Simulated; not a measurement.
## Rh (Fm-3m, 1 atom in the cell): vibrational entropy S against temperature, fitted and tested on a withheld row

The database entry behind the starting cell differs from later determinations by our own check (an axis about 0.2 % short against later determinations), so it need not match the best structure at ambient conditions.

System: Rh (Fm-3m, 1 atom in the cell), 1 Rh in the cell. Cell as run: a = 2.673, b = 2.673, c = 2.673 Å, angles 60.0, 60.0, 60.0°, 1 atoms. From the study “Rh (Fm-3m, 1 atom in the cell): from the cell to its phonons”.

Method: DFT PBEsol, scalar-relativistic, plane waves, PAW. Settings shared by all rows: cutoff 420 eV, 20×20×20 k-mesh, 4×4×4 q-mesh, Methfessel-Paxton occupations, smearing width 0.15 eV. These are harmonic frequencies at zero temperature: anharmonic shifts, linewidths and thermal expansion are left out.

Harmonic thermodynamic functions per atom, from the density of states. Interpolated from a 4×4×4 q mesh.

Computed values, one withheld:

```
temperature (K)  vibrational entropy S (J/mol-atom/K)
              0                                  0.00
             50                                  1.59
            100                                  8.26
            200                                 21.19
            300                                 30.36
            400                                 37.19
            500                                 42.60
            600                                 47.06
            700                                 50.85
            800                                 54.14
            900                                 57.06
           1000                                     ?
```

Q: What vibrational entropy S should the row at temperature = 1000 K hold? Fit a suitable law to the other rows.

**Law.** At high temperature the harmonic entropy is S = 3R [ln(T/θ₀) + 1] + b/T², with kθ₀ the geometric mean of ħω, so S − 3R ln T is a straight line in 1/T² (3R = 24.943 J/(mol K), T in K). Only rows from 300 K up are used. In symbols, S − 3R ln T = c0 + c1 (10⁴/T²), with vibrational entropy S in J/mol-atom/K.

**Fit.** Least squares on 7 rows: the means are 0.0413953 for 10⁴/T² and -112.407 for S − 3R ln T; the sums about the means are Sxx = 0.00744136 and Sxy = 0.0530411. So c1 = Sxy/Sxx = 7.1279 and c0 = -112.407 − c1 × 0.0413953 = -112.702.

```
temperature (K)    10⁴/T²  S − 3R ln T  computed     fit  computed − fit
            300   0.11111    -111.9117     30.36  30.362          -0.002
            400    0.0625    -112.2575     37.19  37.191          -0.001
            500      0.04    -112.4135     42.60  42.597           0.003
            600  0.027778    -112.5012     47.06  47.057           0.003
            700  0.020408    -112.5562     50.85  50.850           0.000
            800  0.015625    -112.5969     54.14  54.146          -0.006
            900  0.012346    -112.6149     57.06  57.061          -0.001
```

The intercept is 3R (1 − ln θ₀), so θ₀ = exp(1 − c0/3R) = 249 K, or 173 cm⁻¹.

**Prediction.** At temperature = 1000 K, 10⁴/T² = 0.01, the fit gives S − 3R ln T = -112.6307, so the law predicts 59.672 J/mol-atom/K. The computed value is 59.67 J/mol-atom/K, within one unit of its last digit of the prediction. The row lies beyond the fitted rows, so this is an extrapolation.

The run (DFPT phonons, PBEsol, Rh, 1 atom, k-mesh 20×20×20, cutoff 420 eV, q-mesh 4×4×4) took 2.2 min on 4 threads of Arm Neoverse V2, shared host.

[Logs are printed without paths, hosts, clocks, repeated set-up lines and the standing remarks that a program may print on its own settings, such as how far it seeks lower states.]

[Hosts, paths, dates, database ids (printed as entryN), source tags and the programs' standing remarks are cut or masked in the printed files.]
